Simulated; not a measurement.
# Charge state +1 of C_Si in SiC (F-43m)

Aim: the structure, spin and electronic states of C_Si in SiC (F-43m) with charge +1. The model is a cell of 54 host atoms with 1 Si taken out and 1 C put in.

Calculated with an electronic-structure code; plane-wave PAW DFT, r2SCAN and PBEsol; relaxation and single points of a defect supercell at fixed charge in a uniform background.

Most raw output is cut from this account.

**1. Set-up**

The cell holds 54 atoms: 26 Si and 28 C. Cell: a = 9.242 Å, b = 9.242 Å, c = 9.242 Å, α = 60.0°, β = 60.0°, γ = 60.0°. It derives from SiC (space group F-43m). Nearest the centre at fractional (0.333, 0.667, 0.667): C35 at 0.00 Å, C30 at 1.89 Å, C34 at 1.89 Å, C36 at 1.89 Å, C18 at 1.89 Å, Si25 at 3.08 Å, Si23 at 3.08 Å, Si13 at 3.08 Å. The cell carries charge +1.

The host's dielectric constants go in as inputs: 7.06 for the electrons alone, 10.43 with the ions, computed on the host (DFPT, PBEsol, on the r2SCAN cell), and a cell off the functional's own equilibrium shifts the ionic part.

The cell's shortest repeat is 9.2 Å.

The run is spin-polarised, with the moment locked to 1 μB.

**2. Geometry, r2SCAN**

Each atom starts 0.05 Å or so off its site in a random direction: a symmetric start keeps its symmetry, and would miss off-centre moves and Jahn–Teller distortions. Forces are taken on a 2×2×2 shifted mesh. The cell holds 1 electron fewer than the neutral one, with a uniform background that keeps it neutral on the whole. The electron count is odd, so at least one spin is unpaired; this run locks the moment at 1 μB.

qp1_M1.relax/input.yaml

```yaml
crystal:
  lattice:
    - [0.0, 6.53488873, 6.53488873]
    - [6.53488873, 0.0, 6.53488873]
    - [6.53488873, 6.53488873, 0.0]
  atoms:
    - { symbol: Si, position: [0.0, 0.0, 0.0] }
    - { symbol: C, position: [0.08333333, 0.08333333, 0.08333333] }
    - { symbol: Si, position: [0.0, 0.0, 0.33333333] }
    - { symbol: C, position: [0.08333333, 0.08333333, 0.41666667] }
    - { symbol: Si, position: [0.0, 0.0, 0.66666667] }
    - { symbol: C, position: [0.08333333, 0.08333333, 0.75] }
    - { symbol: Si, position: [0.0, 0.33333333, 0.0] }
    - { symbol: C, position: [0.08333333, 0.41666667, 0.08333333] }
    - { symbol: Si, position: [0.0, 0.33333333, 0.33333333] }
    - { symbol: C, position: [0.08333333, 0.41666667, 0.41666667] }
    - { symbol: Si, position: [0.0, 0.33333333, 0.66666667] }
    - { symbol: C, position: [0.08333333, 0.41666667, 0.75] }
    - { symbol: Si, position: [0.0, 0.66666667, 0.0] }
    - { symbol: C, position: [0.08333333, 0.75, 0.08333333] }
    - { symbol: Si, position: [0.0, 0.66666667, 0.33333333] }
    - { symbol: C, position: [0.08333333, 0.75, 0.41666667] }
    - { symbol: Si, position: [0.0, 0.66666667, 0.66666667] }
    - { symbol: C, position: [0.08333333, 0.75, 0.75] }
    - { symbol: Si, position: [0.33333333, 0.0, 0.0] }
    - { symbol: C, position: [0.41666667, 0.08333333, 0.08333333] }
    - { symbol: Si, position: [0.33333333, 0.0, 0.33333333] }
    - { symbol: C, position: [0.41666667, 0.08333333, 0.41666667] }
    - { symbol: Si, position: [0.33333333, 0.0, 0.66666667] }
    - { symbol: C, position: [0.41666667, 0.08333333, 0.75] }
    - { symbol: Si, position: [0.33333333, 0.33333333, 0.0] }
    - { symbol: C, position: [0.41666667, 0.41666667, 0.08333333] }
    - { symbol: Si, position: [0.33333333, 0.33333333, 0.33333333] }
    - { symbol: C, position: [0.41666667, 0.41666667, 0.41666667] }
    - { symbol: Si, position: [0.33333333, 0.33333333, 0.66666667] }
    - { symbol: C, position: [0.41666667, 0.41666667, 0.75] }
    - { symbol: Si, position: [0.33333333, 0.66666667, 0.0] }
    - { symbol: C, position: [0.41666667, 0.75, 0.08333333] }
    - { symbol: Si, position: [0.33333333, 0.66666667, 0.33333333] }
    - { symbol: C, position: [0.41666667, 0.75, 0.41666667] }
    - { symbol: C, position: [0.33333333, 0.66666667, 0.66666667] }
    - { symbol: C, position: [0.41666667, 0.75, 0.75] }
    - { symbol: Si, position: [0.66666667, 0.0, 0.0] }
    - { symbol: C, position: [0.75, 0.08333333, 0.08333333] }
    - { symbol: Si, position: [0.66666667, 0.0, 0.33333333] }
    - { symbol: C, position: [0.75, 0.08333333, 0.41666667] }
    - { symbol: Si, position: [0.66666667, 0.0, 0.66666667] }
    - { symbol: C, position: [0.75, 0.08333333, 0.75] }
    - { symbol: Si, position: [0.66666667, 0.33333333, 0.0] }
    - { symbol: C, position: [0.75, 0.41666667, 0.08333333] }
    - { symbol: Si, position: [0.66666667, 0.33333333, 0.33333333] }
    - { symbol: C, position: [0.75, 0.41666667, 0.41666667] }
    - { symbol: Si, position: [0.66666667, 0.33333333, 0.66666667] }
    - { symbol: C, position: [0.75, 0.41666667, 0.75] }
    - { symbol: Si, position: [0.66666667, 0.66666667, 0.0] }
    - { symbol: C, position: [0.75, 0.75, 0.08333333] }
    - { symbol: Si, position: [0.66666667, 0.66666667, 0.33333333] }
    - { symbol: C, position: [0.75, 0.75, 0.41666667] }
    - { symbol: Si, position: [0.66666667, 0.66666667, 0.66666667] }
    - { symbol: C, position: [0.75, 0.75, 0.75] }
  host:
    repeats: [3, 3, 3]
    atoms:
      - { symbol: Si, position: [0.0, 0.0, 0.0] }
      - { symbol: C, position: [0.25, 0.25, 0.25] }
total_charge: 1
basis:
  ecutwfc: 500
  xc_grid: 2
hamiltonian:
  xc: r2scan
  pseudopotentials: { kind: paw, paw: { folder: soft_1 } }
kpoints:
  mp_grid: { grid: [2, 2, 2], shift: [0.5, 0.5, 0.5] }
magnetization:
  spin_polarized: true
  initial_magnetization: 1
  spin_locking: { lock_magnetization: hard }
scf:
  occupations: { method: fixed }
  max_iter: 80
output:
  forces: true
  charged_corrections:
    epsilon: 7.06
    static_epsilon: 10.43
    defect_position: [0.333333, 0.666667, 0.666667]
relax:
  f_tol: 0.02
  max_steps: 80
  random_displacement: { amplitude: 0.05, seed: 1927 }
checkpoint:
  write: "../qp1_M1.relax.run"
  compress: false
  write_wavefunctions: true
  write_every: 100000
```

Started as:

```bash
$ dft run input.yaml --threads 4 --pin off --max-ram 7536MiB --backend cpu --events-out ev --progress --plain --runs-dir out
```

It took 7.7 min on 4 threads of Intel Xeon Platinum 8259CL at 2.50GHz (Skylake/Cascade Lake), shared host; peak memory 3.3 GiB; 29 min of CPU time.

The steps of the relaxation:

```tsv
step	energy less that of the first step (eV)	largest force component (eV/Å)
1	0.0000	2.4697
2	-2.0960	1.1909
3	-2.8316	0.1347
4	-2.8367	0.0264
5	-2.8370	0.0122
6	-2.8370	0.0038
7	-2.8370	0.0010
8	-2.8370	0.0005
9	-2.8370	0.0006
```

The atoms that moved most (Å, from the sites as typed, ahead of the random displacement, the mean shift of all atoms taken out):

```tsv
atom	dx	dy	dz	length
C36	-0.114	-0.113	-0.112	0.196
C18	-0.111	0.108	0.109	0.190
C30	0.108	-0.111	0.109	0.189
C34	0.106	0.107	-0.109	0.186
Si33	0.027	0.027	-0.013	0.041
Si29	0.027	-0.012	0.026	0.040
Si17	-0.012	0.027	0.026	0.040
Si51	0.026	0.014	-0.023	0.037
```

The largest force component ends at 0.0006 eV/Å, within the tolerance of 0.02 eV/Å. The energy fell by 2.84 eV, counted from the randomly displaced start.

Neighbours of C35 at the end:

```tsv
atom	distance (Å)
C36	1.681
C18	1.697
C30	1.699
C34	1.708
Si31	3.041
Si23	3.043
Si53	3.043
Si13	3.045
Si25	3.045
Si5	3.047
Si47	3.048
Si17	3.049
Si29	3.050
Si21	3.050
Si51	3.050
Si33	3.053
```

Among the atoms that came to bonding distance: C18–C35 1.70 Å (from 1.89); C30–C35 1.70 Å (from 1.89); C34–C35 1.71 Å (from 1.89).

**3. Single point**

This run also reports how far each state near the gap is spread, and the spin density at the nuclei.

qp1_M1.point/input.yaml

```yaml
crystal:
  checkpoint: "../qp1_M1.relax.run"
  host: checkpoint
total_charge: 1
basis:
  ecutwfc: 500
  xc_grid: 2
hamiltonian:
  xc: r2scan
  pseudopotentials: { kind: paw, paw: { folder: soft_1 } }
kpoints:
  mp_grid: { grid: [2, 2, 2], shift: [0.5, 0.5, 0.5] }
magnetization:
  spin_polarized: true
  initial_magnetization: 1
  spin_locking: { lock_magnetization: hard }
scf:
  occupations: { method: fixed }
  max_iter: 80
output:
  forces: true
  eigenvalues: true
  charged_corrections:
    epsilon: 7.06
    static_epsilon: 10.43
    defect_position: [0.333333, 0.666667, 0.666667]
  eigenstates: { localisation: true }
  populations: true
  efg: {}
  band_densities: [{ bands: [v1, v1] }, { bands: [c1, c1] }]
  write_density: true
  write_potential: true
  volumetric_format: npy
checkpoint:
  read: "../qp1_M1.relax.run"
  write: "../qp1_M1.point.run"
  compress: false
  write_wavefunctions: false
  write_every: 100000
```

Wall time 67 s (4 threads); peak memory 2.8 GiB.

From eigenstates.tsv, first k-point; energies on the run's zero. The participation number counts the atoms that a state is spread over, of 54; bands count from 0.

```tsv
spin	band	energy (eV)	occupation	participation	largest share on	share
down	101	8.451	1.00	34.1	C40	0.08
down	102	8.478	1.00	37.2	C18	0.05
down	103	8.506	1.00	40.8	C18	0.04
down	104	8.667	1.00	39.6	C36	0.05
down	105	8.697	1.00	39.6	C36	0.05
down	106	9.212	1.00	40.1	C36	0.04
down	107	9.248	0.00	39.9	C36	0.04
down	108	12.068	0.00	49.1	C35	0.03
down	109	12.128	0.00	49.8	Si33	0.03
down	110	12.129	0.00	49.7	Si25	0.03
down	111	12.376	0.00	36.3	C35	0.08
up	102	8.395	1.00	37.2	C34	0.04
up	103	8.482	1.00	40.9	C18	0.04
up	104	8.599	1.00	39.8	C36	0.05
up	105	8.600	1.00	39.8	C36	0.05
up	106	9.140	1.00	40.3	C36	0.04
up	107	9.141	1.00	40.2	C36	0.04
up	108	12.060	0.00	49.0	C35	0.03
up	109	12.119	0.00	49.8	Si33	0.03
up	110	12.123	0.00	49.7	Si25	0.03
up	111	12.364	0.00	36.2	C35	0.08
up	112	12.890	0.00	51.0	Si41	0.03
```

Löwdin populations of the atoms near the centre, and their excess over far atoms of the same element, which can also hold differences between inequivalent host sites (the log counts sites from 0):

```tsv
atom	distance from the centre (Å)	electrons	excess
C35	0.01	3.886	-1.057
C36	1.69	4.659	-0.284
C18	1.70	4.667	-0.276
C30	1.70	4.667	-0.275
C34	1.70	4.671	-0.272
Si23	3.04	2.964	0.027
Si5	3.04	2.962	0.026
Si17	3.05	2.963	0.027
```

The atoms' spheres hold 0.70 of the 1 μB, none over 0.04 μB.

Isotropic hyperfine couplings from the contact spin densities (Fermi contact term with core polarisation, no dipolar part), the largest:

```tsv
atom	isotope	distance from the centre (Å)	contact spin density (e/Å³)	A (MHz)
Si31	29Si	3.05	-0.0965	12.7
Si23	29Si	3.04	-0.0922	12.1
Si53	29Si	3.05	-0.0916	12.1
Si13	29Si	3.05	-0.0880	11.6
Si25	29Si	3.05	-0.0876	11.5
Si9	29Si	5.33	-0.0867	11.4
Si5	29Si	3.04	-0.0863	11.4
Si47	29Si	3.05	-0.0856	11.3
Si17	29Si	3.05	-0.0832	11.0
Si29	29Si	3.05	-0.0831	10.9
```

Spin density in the ac plane at fractional y = 0.667, through the centre, with atoms of Si and C within 0.45 Å of it.

Ten even steps from '0' (-0.28 × 1e-2 e/Å³) to '9' (1.86 × 1e-2 e/Å³), each cell a mean:
```
11001110111011111111111111
22211111122111111121111111
34421111355211111233211111
25763111368521111235321111
14895211149952111124532111
11476311014874211112443211
10134432001365321111233211
11012221000133321111122211
11011110011012110111111111
22111110133111110121111111
34311111245311111244211111
35531111247732111245421111
24653111125873211135532111
11344211112465311112443211
11124321110134321111234311
11112221110112211111122211
11111111111011111111011111
22111111122111111121111111
34321111133211111233211111
35631111235421111235421111
24652111125642111125532111
11244211112443211112443111
10123321111123221111133211
11112221111112211111112211
```
Columns run along a (9.2 Å), rows up along c (9.2 Å). Atoms in or near the plane, at fractional coordinates: Si at (0.00, 0.00), Si at (0.00, 0.33), Si at (0.01, 0.67), Si at (0.33, 0.00), Si at (0.33, 0.34), C at (0.33, 0.67), Si at (0.67, 0.00), Si at (0.66, 0.34), Si at (0.66, 0.67).

Electrostatic potential energy in the ac plane at fractional y = 0.667, through the centre, with atoms of Si and C within 0.45 Å of it. With pseudopotentials it is smooth inside the atoms' cores, unlike the true potential.

Values in eV, 13 rows by 16 columns, each cell a mean:
```
-17 -19   6   9  -7 -16 -22   2  10   2 -16 -21  -8   9   7 -13
  2   0   8  11  10   4  -1   6  10  10   7   0   4  10  11   9
  7  -1  -4   9   9   8  -4  -1   8   3   5   5  -3   6   6   2
-15  -1  -4   4 -14 -17  -3  -3   4 -17 -19 -10   2   5  -4 -22
-11 -17   7  10  -5 -25 -16   8  10  -7 -14 -19  -4  10   4 -18
 -8  -7   7  11  11   4   1   9  11  10  -1 -10   0  10  11   5
  8   1   6   9   7   8  -5  -2   9   8   8   5   1   9   9   8
 -8   0   0   1 -18 -14  -1  -1   4 -13 -17  -4  -2   3  -4 -18
-11 -11   8   5 -18  -8 -18   5   8 -12 -11 -18  -1   9  -2 -18
-17 -13   7  11   3 -13 -16   2  10   7  -9 -17  -4  10  10  -4
  7   3   8  11  10   9   4   7  10  10  10   6   5  10  11  10
  1  -2   0   4  -6  -1   1  -4   5  -4  -6   2  -4   4   2  -7
-14  -5   6   2 -21 -13 -11   5   6 -16 -14 -16   2   7  -4 -21
```
Columns run along a (9.2 Å; values clipped at the 3rd and 97th percentile), rows up along c (9.2 Å). Atoms in or near the plane, at fractional coordinates: Si at (0.00, 0.00), Si at (0.00, 0.33), Si at (0.01, 0.67), Si at (0.33, 0.00), Si at (0.33, 0.34), C at (0.33, 0.67), Si at (0.67, 0.00), Si at (0.66, 0.34), Si at (0.66, 0.67).

Valence density in the ac plane at fractional y = 0.667, through the centre, with atoms of Si and C within 0.45 Å of it. It is the smooth field of the valence electrons, not physical close to the nuclei.

Values in e/Å³, 13 rows by 16 columns, each cell a mean:
```
0.3 0.3 0.2 0.2 0.3 0.3 0.3 0.3 0.2 0.2 0.3 0.3 0.3 0.2 0.2 0.2
0.5 0.6 0.3 0.1 0.2 0.4 0.6 0.4 0.1 0.1 0.3 0.6 0.5 0.2 0.1 0.2
0.4 0.9 0.8 0.4 0.3 0.5 0.9 0.8 0.4 0.2 0.3 0.7 0.9 0.6 0.3 0.2
0.4 0.7 0.9 0.8 1.1 1.2 1.0 0.9 0.7 0.4 0.3 0.5 0.7 0.7 0.6 0.3
0.2 0.3 0.3 0.3 0.8 1.4 1.1 0.4 0.3 0.3 0.2 0.2 0.3 0.3 0.3 0.3
0.5 0.5 0.2 0.1 0.2 0.6 0.9 0.4 0.1 0.1 0.3 0.5 0.4 0.2 0.1 0.2
0.5 0.8 0.6 0.3 0.2 0.4 0.9 0.8 0.4 0.2 0.3 0.7 0.8 0.4 0.2 0.2
0.5 0.8 0.9 0.6 0.3 0.4 0.8 0.9 0.7 0.4 0.3 0.6 0.9 0.8 0.5 0.3
0.2 0.4 0.4 0.4 0.3 0.2 0.3 0.4 0.3 0.3 0.2 0.3 0.4 0.4 0.4 0.2
0.4 0.4 0.2 0.1 0.2 0.4 0.4 0.3 0.1 0.2 0.3 0.4 0.3 0.2 0.1 0.3
0.5 0.7 0.4 0.2 0.1 0.4 0.7 0.5 0.2 0.1 0.3 0.6 0.7 0.3 0.1 0.2
0.5 0.9 0.9 0.5 0.3 0.4 0.8 0.9 0.6 0.3 0.3 0.7 0.9 0.7 0.4 0.3
0.3 0.6 0.6 0.6 0.3 0.2 0.5 0.6 0.6 0.5 0.2 0.4 0.6 0.6 0.5 0.3
```
Columns run along a (9.2 Å), rows up along c (9.2 Å). Atoms in or near the plane, at fractional coordinates: Si at (0.00, 0.00), Si at (0.00, 0.33), Si at (0.01, 0.67), Si at (0.33, 0.00), Si at (0.33, 0.34), C at (0.33, 0.67), Si at (0.67, 0.00), Si at (0.66, 0.34), Si at (0.66, 0.67).

**4. Single point on the relaxed structure, PBEsol**

PBEsol on the same structure is run to see how far the result rests on the functional, though not on the errors that semilocal functionals share.

qp1_M1.pbesol/input.yaml

```yaml
crystal:
  checkpoint: "../qp1_M1.relax.run"
  host: checkpoint
total_charge: 1
basis:
  ecutwfc: 420
  xc_grid: 2
hamiltonian:
  xc: pbesol
  pseudopotentials: { kind: paw, paw: { folder: soft_1 }, xc_functional: pbe }
kpoints:
  mp_grid: { grid: [2, 2, 2], shift: [0.5, 0.5, 0.5] }
magnetization:
  spin_polarized: true
  initial_magnetization: 1
  spin_locking: { lock_magnetization: hard }
scf:
  occupations: { method: fermi_dirac, width: 0.01 }
  max_iter: 80
output:
  forces: true
  eigenvalues: true
  charged_corrections:
    epsilon: 7.06
    static_epsilon: 10.43
    defect_position: [0.333333, 0.666667, 0.666667]
checkpoint:
  write: "../qp1_M1.pbesol.run"
  compress: false
  write_wavefunctions: false
  write_every: 100000
```

Elapsed: 58 s, on 4 threads; peak memory 2.1 GiB; 3.6 min of CPU time.

Under PBEsol at a 2×2×2 shifted mesh the largest force component on this structure is 0.23 eV/Å, so it isn't at rest in these settings.

The atoms' spheres hold 0.67 of the 1 μB, none over 0.03 μB.

From the caveats of place-levels on the r2SCAN run of this state at a 2×2×2 shifted mesh, each cut to its opening words:

- charge +1 (1 μB): it parts from the run at its places by a charge that spreads by about 3 Å along one vector (1.3 Å or more is wide), by its potential at epsilon 7.06, taken for [...]
- charge +1 (1 μB): a band-filling correction moves a carrier to the host's band edge, which changes its energy by -0.189 eV
- charge +1 (1 μB): its alignment with the host at atomic sites is doubtful: the mean over the far sites moves by -0.1370 eV from their farther parts to their nearer, more than [...]
- charge +1 (1 μB): filled levels lie above empty ones at the fixed electron count
- charge +1 (1 μB): flagged: stability check not made

**5. Summary of results**

| Item | Value |
| --- | --- |
| charge | +1 |
| total moment | 1.00 μB, locked in the input |
| energy gained in the first finished relaxation of this state as set up | 2.84 eV, from the randomly displaced start |
| largest displacement from the ideal sites (r2SCAN) | 0.20 Å |
| neighbours of C35 (r2SCAN) | C 1.68, C 1.70, C 1.70, C 1.71, Si 3.04, Si 3.04, Si 3.04, Si 3.05, Si 3.05, Si 3.05, Si 3.05, Si 3.05, Si 3.05, Si 3.05 Å |
| move of C35 off its site | 0.01 Å |
| states at the filling edge | highest filled above lowest empty |

At charge +1 the cell relaxes by 2.84 eV from its start (a figure that depends in part on that start) in its first finished relaxation; after the last one (r2SCAN) atoms stand up to 0.20 Å from the ideal sites. place-levels (r2SCAN) holds charge +1 at 1 μB, and puts (+2/+1) at 0.00 eV (with band filling) (no change of the lowest state) and (+1/0) at -0.02 eV (with band filling) (no change of the lowest state) above the valence top, with a gap of 1.71 eV. The energy fell by 2.837 eV from the randomly displaced start; against the sites as typed, C36 ends farthest off, by 0.20 Å, once the mean shift is taken out. Against a neutral run at the same places, place-levels reads the difference in charge as wide (2.96 Å where it is widest against the cell, wide from 1.31 Å); the carrier so read can be that of either run. Under r2SCAN at a 2×2×2 shifted mesh, the highest filled level lies above the lowest empty one, over k-points or spin channels, which fixed occupations don't describe. Under r2SCAN at a 2×2×2 shifted mesh, the place-levels run that reads this state adds a band-filling term of -0.19 eV, which it does where it finds carriers beyond a band edge of the host. Under r2SCAN the spin or a carrier reads as spread out; as far as it is, those hyperfine couplings shrink as the cell grows and aren't those of a centre alone. Under PBEsol at a 2×2×2 shifted mesh, the place-levels run that reads this state adds a band-filling term of -0.18 eV, which it does where it finds carriers beyond a band edge of the host. Limits: r2SCAN makes the gap too small and tends to spread out bound carriers.

[Logs are printed without paths, hosts, clocks, repeated set-up lines and the standing remarks that a program may print on its own settings, such as how far it seeks lower states.]

[Hosts, paths, dates, database ids (printed as entryN), source tags and the programs' standing remarks are cut or masked in the printed files.]

[A defect's name tells the site on which it was built; relaxed atoms can leave that site.]

[For some hosts the program warned that the k-mesh of the response run may be too coarse for force constants and the static dielectric constant; such warnings are not shown here.]
